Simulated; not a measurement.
**Lu2CCl2 (layers cut from the bulk crystal): converging the G0W0 gap**

Wanted: a G0W0 gap for Lu2CCl2 (layers cut from the bulk crystal) that is converged in bands and cutoff, or an estimate of the limit.

Main program and level: unnamed code; G0W0 on PBEsol, plane waves, PAW.

In doubt: one-shot GW on d or f shells is unsure, so the values of those runs are not to be relied on.

**1. The starting structure**

The cell holds 5 atoms: 2 Cl, 2 Lu and 1 C. Cell: a = 3.531 Å, b = 3.531 Å, c = 35.200 Å, α = 90.0°, β = 90.0°, γ = 120.0°. It derives from Lu2CCl2. Vacuum lies along c.

The structure was relaxed with PBEsol-D3(BJ). The runs that relaxed it are not among those shown. Spin-orbit coupling is left out unless a step names it. The default PAW set here is soft_2. Its files were made with PBE. The Coulomb interaction is cut off across the vacuum.

**2. 74 empty bands, screening to 19.5 eV**

Now the one-shot GW correction: screening in the RPA, then the self-energy of the levels asked for.

Input file input.yaml:

```yaml
crystal:
  lattice:
    - [3.5308224587, 0.0, 0.0]
    - [-1.7654112294, 3.0577819455, 0.0]
    - [0.0, 0.0, 35.2]
  atoms:
    - { symbol: Cl, position: [0.2762067727, 0.7237932273, 0.4147911811] }
    - { symbol: Lu, position: [0.9428734393, 0.0571265607, 0.4635571155] }
    - { symbol: C, position: [0.609540106, 0.390459894, 0.5] }
    - { symbol: Lu, position: [0.2762067727, 0.7237932273, 0.5364428845] }
    - { symbol: Cl, position: [0.9428734393, 0.0571265607, 0.5852088189] }
  periodic: [true, true, false]
kpoints:
  mp_grid: { grid: [6, 6, 1] }
hamiltonian:
  xc: pbesol
scf:
  occupations: { method: fixed }
gw:
  n_empty_bands: 74
  ecut_chi: 19.5
  qp_bands: [v2, c2]
  qp_kpoints: band_edges
  screening: { model: contour_deformation }
```

The run is started by

```console
dft run input.yaml --threads 4 --pin off --max-ram 17510MiB --backend cpu --events-out ev --progress --plain --runs-dir out
```

Numbers of over 12 decimals in the logs are rounded to 6 here.

What it wrote:

```text
Engine: dft, aarch64-unknown-linux-gnu
Pseudopotentials: kind: paw
Pseudopotential: Cl, paw, valence charge 7, recommended cutoff 420 eV (normal), Cl.paw
Pseudopotential: Lu, paw, valence charge 25, recommended cutoff 420 eV (normal), Lu.paw
Pseudopotential: C, paw, valence charge 4, recommended cutoff 420 eV (normal), C.paw
Functional definition: PBEsol
  exchange = pbesol_x
  correlation = pbesol_c
Crystal: 5 atoms, lattice volume = 380.036 Å³
Basis set: ecut = 420 eV, 7383 PW (Γ)
Bands: 41, of which v1, the nominal top of the filled ones, is band 34 counted from 1 (33 counted from 0)
Symmetry: 12 space group operations
Space group: P-3m1 (ITA 164), of the structure as read, at distance tolerance 7.2e-5 Å
k-points: 7 of 36
Non-local potential: Cl, projectors of the file, l = 0: 2, l = 1: 2, l = 2: 2
Non-local potential: Lu, projectors of the file, l = 0: 3, l = 1: 2, l = 2: 2, l = 3: 3
Non-local potential: C, projectors of the file, l = 0: 2, l = 1: 2, l = 2: 1
PAW form: soft (Blöchl's): semilocal exchange-correlation on the pseudo side does not see the compensation charge
PAW frozen core: Cl, regenerated for the run's functional, and the local potential with it (the file was generated under x = pbe(κ = 0.804, μ = 0.219515), c = pbe(β = 0.066725))
PAW frozen core: Lu, regenerated for the run's functional, and the local potential with it (the file was generated under x = pbe(κ = 0.804, μ = 0.219515), c = pbe(β = 0.066725))
PAW frozen core: C, regenerated for the run's functional, and the local potential with it (the file was generated under x = pbe(κ = 0.804, μ = 0.219515), c = pbe(β = 0.066725))
PAW one-centre angular grid: Cl, 110 points (default); XC on 64 Gauss nodes
PAW one-centre angular grid: Lu, 590 points (default); XC on 64 Gauss nodes
PAW one-centre angular grid: C, 110 points (default); XC on 64 Gauss nodes
Initial density: superposition of atomic densities (neutral atoms: chi_scale 0, normalization atom), corrected by the library's trained network
Initial wavefunctions: pseudopotential atomic-orbital guess
Functional: x = pbesol(κ = 0.804, μ = 0.123457), c = pbesol(β = 0.046)
SCF iter   1: F=—  HF=-31599.138015 eV  |F-HF|=—  |Δ(HF+E_count)|=         —  Δρ=2.84e-3  dr2=5.01e-2  ethr=1.77e-3  ⟨swp⟩=7.4  Hψ=1518  notcnv=0  defer=32
preconditioner: auto → Resta (q_TF=auto, 2.048 Å⁻¹)  ε∞=2.3  [insulator: Δε(μ)=0.689 eV  Ē_g=13.209 eV  n_scr=22 (ndim 8)  ℏωp=15.2 eV  f_vac=0.743  ε∞_Penn≈2.3  vacuum switching on, ρ_ref=1.3e-2 e/Å³]
SCF iter   2: F=—  HF=-31599.126654 eV  |F-HF|=—  |Δ(HF+E_count)|=   1.14e-2  Δρ=8.74e-4  dr2=2.19e-3  ethr=7.37e-5  ⟨swp⟩=4.0  Hψ=763  notcnv=0  defer=34
SCF iter   3: F=—  HF=-31599.126738 eV  |F-HF|=—  |Δ(HF+E_count)|=   8.47e-5  Δρ=4.22e-4  dr2=4.62e-4  ethr=3.22e-6  ⟨swp⟩=3.3  Hψ=730  notcnv=0  defer=34
SCF iter   4: F=—  HF=-31599.126814 eV  |F-HF|=—  |Δ(HF+E_count)|=   7.52e-5  Δρ=2.16e-4  dr2=1.45e-4  ethr=6.79e-7  ⟨swp⟩=3.3  Hψ=717  notcnv=0  defer=34
SCF iter   5: F=—  HF=-31599.126796 eV  |F-HF|=—  |Δ(HF+E_count)|=   1.72e-5  Δρ=6.63e-5  dr2=1.12e-5  ethr=2.14e-7  ⟨swp⟩=3.7  Hψ=709  notcnv=0  defer=34
SCF iter   6: F=—  HF=-31599.126800 eV  |F-HF|=—  |Δ(HF+E_count)|=   3.94e-6  Δρ=2.11e-5  dr2=2.36e-6  ethr=1.65e-8  ⟨swp⟩=3.4  Hψ=738  notcnv=0  defer=34
SCF iter   7: F=—  HF=-31599.126801 eV  |F-HF|=—  |Δ(HF+E_count)|=   2.91e-7  Δρ=9.29e-6  dr2=2.63e-7  ethr=3.46e-9  ⟨swp⟩=3.3  Hψ=647  notcnv=0  defer=34
SCF iter   8: F=-31599.126801 eV  HF=-31599.126801 eV  |F-HF|=1.61e-8  |Δ(HF+E_count)|=   3.08e-7  Δρ=2.17e-6  dr2=1.15e-8  ethr=1.47e-10  ⟨swp⟩=20.3  Hψ=1850  notcnv=0
SCF 1 converged in 8 iterations: F = -31599.126801 eV  dr2 = 1.15e-8
  greatest PAW one-centre occupation: 0.998 electrons in one spin orbital (limit 2), on the Lu atom at site 3 (counted from 0), in its partial waves of l = 0
NSCF: frozen V_eff on 7 k-points
G₀W₀ screening: q 1/7
[... further progress lines ...]
SCF converged after 8 iterations
Free energy (F): -31599.126801 eV
Harris-Foulkes:  -31599.126801 eV  (|F-HF|=1.61e-8)
Internal energy: -31599.126801 eV  (E = F + TS)
E sigma→0 (E₀):  -31599.126801 eV
Fermi energy:    -5.629053 eV
--- Per-component energies (eV) ---
  E_band       = -1130.720822
  E_kinetic    = 1255.691362
  E_local      = -274363.545329  (includes V_loc(G=0)·N_el)
  E_nonlocal   = 1246.134996
  E_hartree    = 135428.171477
  E_xc         = -696.909941
  E_vxc        = -822.779934  (∫ρ·V_xc dr)
  E_paw        = -15888.988763  (= ΣΔE_a)
  E_vpaw       = 697.442219  (= ΣTr[D̂ρ^β])
  E_aug_tail   = 0.000247  (compensation charges beyond the density's cutoff)
  E_ewald      = 121417.756850
  E_core_change = 2.562300  (= ΣΔE_core)
  E_smearing   = -0.000000  (= −TS)
  E_closure    = -0.000000  (closes the sum)
  Σ components = -31599.126801   (vs F -31599.126801, Δ=0.00e0)
--- Band table (eV; the first three rows and the last of 7) ---
  k-point 0: bands = [... 30 lower, -8.2088, -6.7946, -5.6291, -5.6291, -2.3919, -2.3919, -2.2119, -1.4604 (-1.4604°), ... 3 higher]
  k-point 1: bands = [... 30 lower, -8.3165, -6.6725, -6.3304, -5.7479, -3.3134, -1.9366, -1.7862, -0.9251 (-0.9251°), ... 3 higher]
  k-point 2: bands = [... 30 lower, -8.5158, -7.0624, -6.4846, -5.7854, -4.4352, -1.3221, -0.9274, -0.3470, ... 3 higher]
  k-point 6: bands = [... 30 lower, -8.8666, -7.1246, -7.1246, -6.1316, -2.0393, -1.6064, -1.6064, -0.1169, ... 3 higher]
  ° read free of the cell's end (the report's vacuum.weakly_bound_levels)
--- G₀W₀: contour deformation, 7 samples at zero and on the imaginary axis and 2 off it, 36 q-points, 74 empty bands' worth ---
  eigenvalues of the whole cell's RPA ε∞ on this k-mesh (on a slab, of 1 + 4πα/V) = 1.1960, 5.1990, 5.1990; static W/v taken at q = 0 is 0.393605
  bands read: the sum over 108 bands ends inside a degenerate multiplet in 1 slot, whose members it reads at an even weight; the widest, k=0: bands 108 to 109 (counted from 1) at 1/2 each
  gw.qp_kpoints: band_edges: 7 of 7 stored k-points solved, in 1 pass; an edge of the gap read off the rows below is read off those points alone
  `?` marks the rows in doubt; gw_qp.tsv's column doubts and the gw_qp event give each row's grounds
    ik  band        ε_KS         Σx   Σc(E_QP)       V_xc       Z   E_QP_lin       E_QP  E_QP is
     0    33     -5.6291   -20.7436     2.6549   -18.1465  0.6869    -5.5716    -5.5713  root
     0    34     -5.6291   -20.7436     2.6549   -18.1465  0.6869    -5.5716    -5.5713  root
     0    35     -2.3919    -9.2410    -4.3644   -14.6186  0.6807    -1.1561    -1.3787  root ?
     0    36     -2.3919    -9.2410    -4.3644   -14.6186  0.6807    -1.1561    -1.3787  root ?
     1    33     -6.3304   -20.4351     2.8527   -17.5773  0.6697    -6.3355    -6.3355  root
     1    34     -5.7479   -20.1782     2.6642   -17.6310  0.6832    -5.6323    -5.6310  root
     1    35     -3.3134    -9.3290    -3.8705   -14.1068  0.6932    -2.2324    -2.4061  root ?
     1    36     -1.9366    -9.2437    -4.1652   -14.3638  0.6985    -0.7712    -0.9818  root ?
     2    33     -6.4846   -19.0126     2.8743   -16.2011  0.6724    -6.4221    -6.4217  root
     2    34     -5.7854   -19.9171     2.7241   -17.3635  0.6817    -5.6176    -5.6149  root
     2    35     -4.4352    -9.1553    -3.4204   -13.4175  0.7051    -3.4498    -3.5933  root ?
     2    36     -1.3221    -8.8012    -4.1284   -13.8700  0.6934    -0.2229    -0.3817  root ?
     3    33     -6.2351   -18.0958     2.7997   -15.4825  0.6763    -6.0519    -6.0487  root
     3    34     -5.7586   -19.9542     2.7352   -17.3987  0.6826    -5.5817    -5.5788  root
     3    35     -4.8760    -8.9435    -3.2566   -13.0371  0.7074    -3.9121    -4.0390  root ?
     3    36     -1.2350    -8.6505    -4.1280   -13.7692  0.7021    -0.0247    -0.2443  root ?
     4    33     -6.5502   -19.7338     2.9267   -16.7861  0.6726    -6.5713    -6.5713  root
     4    34     -6.1184   -19.0671     2.6389   -16.6154  0.6748    -5.9345    -5.9312  root
     4    35     -3.2758   -10.1639    -3.5837   -14.6169  0.6897    -2.2554    -2.4066  root ?
     4    36     -2.6509    -9.5660    -4.0244   -14.5276  0.6894    -1.5392    -1.7137  root ?
     5    33     -6.4600   -18.6649     2.7282   -16.1254  0.6651    -6.2752    -6.2714  root
     5    34     -6.2580   -18.3117     2.8357   -15.6551  0.6748    -6.0819    -6.0789  root
     5    35     -3.6471   -10.2776    -3.4020   -14.5307  0.6911    -2.6550    -2.7959  root ?
     5    36     -1.5800    -9.6359    -4.2513   -14.8918  0.6865    -0.4231    -0.5754  root ?
     6    33     -7.1246   -18.8728     3.2483   -15.7728  0.6436    -6.9787    -6.9763  root
     6    34     -6.1316   -18.6061     2.8609   -15.9201  0.6769    -5.9596    -5.9567  root
     6    35     -2.0393    -9.4559    -4.2310   -14.6389  0.6991    -0.8963    -1.0873  root ?
     6    36     -1.6064    -9.9733    -3.7330   -15.2503  0.6886    -0.4112    -0.0625  root ?
```

Elapsed: 33 s, on 4 threads of Arm Neoverse V2, shared host; peak memory 0.83 GiB.

Reading the cycles: dr2 is the Hartree energy of the density residual (eV), the measure of convergence; HF is the Harris–Foulkes estimate of the energy, which meets the free energy F at convergence.

Numbers from this step:

```
bands summed                                 : 108
plane waves in the screening matrix          : 91
q-points in the mesh                         : 36
G0W0 gap on the mesh                         : 1.532 eV
k of the valence top                         : 0, 0, 0
k of the conduction bottom                   : 0, -0.5, 0
starting gap on the mesh                     : 0.7531 eV
Z at the valence top                         : 0.6869
Z at the conduction bottom                   : 0.7074
least direct G0W0 gap on the computed points : 1.540 eV
```

The gap on the mesh goes from 0.75 eV to 1.53 eV, a correction of +0.78 eV. The program marks an edge row as in doubt. Between the two edge states, bare exchange in place of the xc potential would open the gap by 6.69 eV, and correlation takes back 5.91 eV.

**3. 210 empty bands, screening to 39 eV**

Bands and screening cutoff are moved together, since each hides the error of the other.

input.yaml: that of step 2 with these lines changed.

```diff
@@ -19,4 +19,4 @@
 gw:
-  n_empty_bands: 74
-  ecut_chi: 19.5
+  n_empty_bands: 210
+  ecut_chi: 39.0
   qp_bands: [v2, c2]
```

What it wrote:

```text
[...]
Crystal: 5 atoms, lattice volume = 380.036 Å³
Basis set: ecut = 420 eV, 7383 PW (Γ)
Bands: 41, of which v1, the nominal top of the filled ones, is band 34 counted from 1 (33 counted from 0)
Symmetry: 12 space group operations
[...]
k-points: 7 of 36
[...]
SCF iter   1: F=—  HF=-31599.138015 eV  |F-HF|=—  |Δ(HF+E_count)|=         —  Δρ=2.84e-3  dr2=5.01e-2  ethr=1.77e-3  ⟨swp⟩=7.4  Hψ=1518  notcnv=0  defer=32
[...]
SCF iter   8: F=-31599.126801 eV  HF=-31599.126801 eV  |F-HF|=1.61e-8  |Δ(HF+E_count)|=   3.08e-7  Δρ=2.17e-6  dr2=1.15e-8  ethr=1.47e-10  ⟨swp⟩=20.3  Hψ=1850  notcnv=0
SCF 1 converged in 8 iterations: F = -31599.126801 eV  dr2 = 1.15e-8
[...]
NSCF: frozen V_eff on 7 k-points
G₀W₀ screening: q 1/7
[... further progress lines ...]
SCF converged after 8 iterations
Free energy (F): -31599.126801 eV
[...]
Internal energy: -31599.126801 eV  (E = F + TS)
E sigma→0 (E₀):  -31599.126801 eV
Fermi energy:    -5.629053 eV
[...]
--- Band table (eV; the first three rows and the last of 7) ---
  k-point 0: bands = [... 30 lower, -8.2088, -6.7946, -5.6291, -5.6291, -2.3919, -2.3919, -2.2119, -1.4604 (-1.4604°), ... 3 higher]
  k-point 1: bands = [... 30 lower, -8.3165, -6.6725, -6.3304, -5.7479, -3.3134, -1.9366, -1.7862, -0.9251 (-0.9251°), ... 3 higher]
  k-point 2: bands = [... 30 lower, -8.5158, -7.0624, -6.4846, -5.7854, -4.4352, -1.3221, -0.9274, -0.3470, ... 3 higher]
  k-point 6: bands = [... 30 lower, -8.8666, -7.1246, -7.1246, -6.1316, -2.0393, -1.6064, -1.6064, -0.1169, ... 3 higher]
  ° read free of the cell's end (the report's vacuum.weakly_bound_levels)
[...]
0    33     -5.6291   -20.7436     2.4748   -18.1465  0.6729    -5.7529    -5.7514  root
     0    34     -5.6291   -20.7436     2.4748   -18.1465  0.6729    -5.7529    -5.7514  root
     0    35     -2.3919    -9.2410    -4.6461   -14.6186  0.6719    -1.5064    -1.6604  root ?
     0    36     -2.3919    -9.2410    -4.6461   -14.6186  0.6719    -1.5064    -1.6604  root ?
     1    33     -6.3304   -20.4351     2.6701   -17.5773  0.6574    -6.5225    -6.5180  root
     1    34     -5.7479   -20.1782     2.4577   -17.6310  0.6697    -5.8383    -5.8375  root
     1    35     -3.3134    -9.3290    -4.1118   -14.1068  0.6833    -2.5522    -2.6474  root
     1    36     -1.9366    -9.2437    -4.4070   -14.3638  0.6902    -1.0913    -1.2236  root ?
     2    33     -6.4846   -19.0126     2.6588   -16.2011  0.6588    -6.6398    -6.6372  root
     2    34     -5.7854   -19.9171     2.4970   -17.3635  0.6682    -5.8423    -5.8420  root
     2    35     -4.4352    -9.1553    -3.6473   -13.4175  0.6956    -3.7497    -3.8202  root
     2    36     -1.3221    -8.8012    -4.3731   -13.8700  0.6873    -0.5261    -0.6265  root ?
[...]
3    36     -1.2350    -8.6505    -4.3431   -13.7692  0.6934    -0.3366    -0.4594  root ?
[...]
4    36     -2.6509    -9.5660    -4.2704   -14.5276  0.6815    -1.8548    -1.9597  root ?
[...]
5    34     -6.2580   -18.3117     2.5863   -15.6551  0.6613    -6.3288    -6.3283  root
     5    35     -3.6471   -10.2776    -3.6234   -14.5307  0.6800    -2.9428    -3.0174  root
     5    36     -1.5800    -9.6359    -4.5340   -14.8918  0.6816    -0.7439    -0.8580  root ?
     6    33     -7.1246   -18.8728     3.0061   -15.7728  0.6320    -7.2194    -7.2185  root
     6    34     -6.1316   -18.6061     2.6143   -15.9201  0.6631    -6.2038    -6.2033  root
     6    35     -2.0393    -9.4559    -4.4739   -14.6389  0.6822    -1.2272    -1.3302  root ?
     6    36     -1.6064    -9.9733    -4.5492   -15.2503  0.6911    -0.7371    -0.8787  root ?
```

The job ended after 76 s (4 threads; peak memory 1.6 GiB; 4.9 min of CPU time).

Numbers from this step:

* bands summed: 244
* plane waves in the screening matrix: 197
* q-points in the mesh: 36
* G0W0 gap on the mesh: 1.481 eV
* k of the valence top: 0, 0, 0
* k of the conduction bottom: 0, -0.5, 0
* starting gap on the mesh: 0.7531 eV
* Z at the valence top: 0.6729
* Z at the conduction bottom: 0.6979
* least direct G0W0 gap on the computed points: 1.538 eV

Against the run with 6×6×1 mesh, 74 empty bands, screening to 19.5 eV, the gap moves by −0.05 eV.

**4. 452 empty bands, screening to 65 eV**

input.yaml: that of step 3 with these lines changed.

```diff
@@ -18,5 +18,6 @@
   occupations: { method: fixed }
+  convergence: { dr2_threshold: 1.0e-10 }
 gw:
-  n_empty_bands: 210
-  ecut_chi: 39.0
+  n_empty_bands: 452
+  ecut_chi: 65.0
   qp_bands: [v2, c2]
```

What it wrote:

```text
[...]
Crystal: 5 atoms, lattice volume = 380.036 Å³
Basis set: ecut = 420 eV, 7383 PW (Γ)
Bands: 41, of which v1, the nominal top of the filled ones, is band 34 counted from 1 (33 counted from 0)
Symmetry: 12 space group operations
[...]
k-points: 7 of 36
[...]
1    36     -1.9366    -9.2438    -4.5167   -14.3639  0.6853    -1.2695    -1.3332  root
[...]
6    33     -7.1247   -18.8729     2.8381   -15.7729  0.6257    -7.3956    -7.3866  root
     6    34     -6.1317   -18.6062     2.4225   -15.9202  0.6577    -6.4034    -6.3952  root
     6    35     -2.0393    -9.4559    -4.5849   -14.6389  0.6702    -1.4098    -1.4413  root
     6    36     -1.6065    -9.9733    -4.6771   -15.2503  0.6999    -0.9284    -1.0066  root
[key lines of the parts left out:]
SCF converged after 10 iterations
Free energy (F): -31599.126801 eV
Fermi energy:    -5.629074 eV
```

Elapsed: 4 min, on 4 threads; peak memory 3.2 GiB.

This step gave:

```yaml
bands_summed: 486
plane_waves_in_the_screening_matrix: 461
g0w0_gap_on_the_mesh: 1.541 eV
k_of_the_valence_top: 0, 0, 0
k_of_the_conduction_bottom: 0, -0.5, 0
starting_gap_on_the_mesh: 0.7531 eV
least_direct_g0w0_gap_on_the_computed_points: 1.617 eV
```

Against the run with 6×6×1 mesh, 210 empty bands, screening to 39 eV, the gap moves by +0.06 eV.

**5. 830 empty bands, screening to 97.5 eV**

input.yaml: that of step 4 with these lines changed.

```diff
@@ -18,6 +18,5 @@
   occupations: { method: fixed }
-  convergence: { dr2_threshold: 1.0e-10 }
 gw:
-  n_empty_bands: 452
-  ecut_chi: 65.0
+  n_empty_bands: 830
+  ecut_chi: 97.5
   qp_bands: [v2, c2]
```

What it wrote:

```text
[...]
Crystal: 5 atoms, lattice volume = 380.036 Å³
Basis set: ecut = 420 eV, 7383 PW (Γ)
Bands: 41, of which v1, the nominal top of the filled ones, is band 34 counted from 1 (33 counted from 0)
Symmetry: 12 space group operations
[...]
k-points: 7 of 36
[...]
1    36     -1.9366    -9.2437    -4.5938   -14.3638  0.6816    -1.3705    -1.4104  root
[...]
6    33     -7.1246   -18.8728     2.7363   -15.7728  0.6226    -7.5076    -7.4884  root
     6    34     -6.1316   -18.6061     2.2976   -15.9201  0.6548    -6.5403    -6.5200  root
     6    35     -2.0393    -9.4559    -4.6616   -14.6389  0.6608    -1.5118    -1.5179  root
     6    36     -1.6064    -9.9733    -4.7666   -15.2503  0.7146    -1.0356    -1.0960  root
[key lines of the parts left out:]
SCF converged after 8 iterations
Free energy (F): -31599.126801 eV
Fermi energy:    -5.629053 eV
```

Elapsed: 13 min, on 4 threads; peak memory 7 GiB.

This step gave:

```
bands summed                                 : 864
plane waves in the screening matrix          : 807
G0W0 gap on the mesh                         : 1.583 eV
k of the valence top                         : 0, 0, 0
k of the conduction bottom                   : 0, -0.5, 0
starting gap on the mesh                     : 0.7531 eV
least direct G0W0 gap on the computed points : 1.673 eV
```

Against the run with 6×6×1 mesh, 452 empty bands, screening to 65 eV, the gap moves by +0.04 eV.

(Part 1 of 2 ends here.)

[Paths, hosts, dates, memory and timing lines, banners, echoed tables and standing remarks are left out of the program output.]

[Logs are printed without paths, hosts, clocks, repeated set-up lines and the standing remarks that a program may print on its own settings, such as how far it seeks lower states.]

[Runs of the session that timed out or met a known fault of the program may be left out.]

[Cells called generated may have been cut or substituted from an entry of the Crystallography Open Database or the Materials Project.]

[Hosts, paths, dates, database ids (printed as entryN), source tags and the programs' standing remarks are cut or masked in the printed files.]
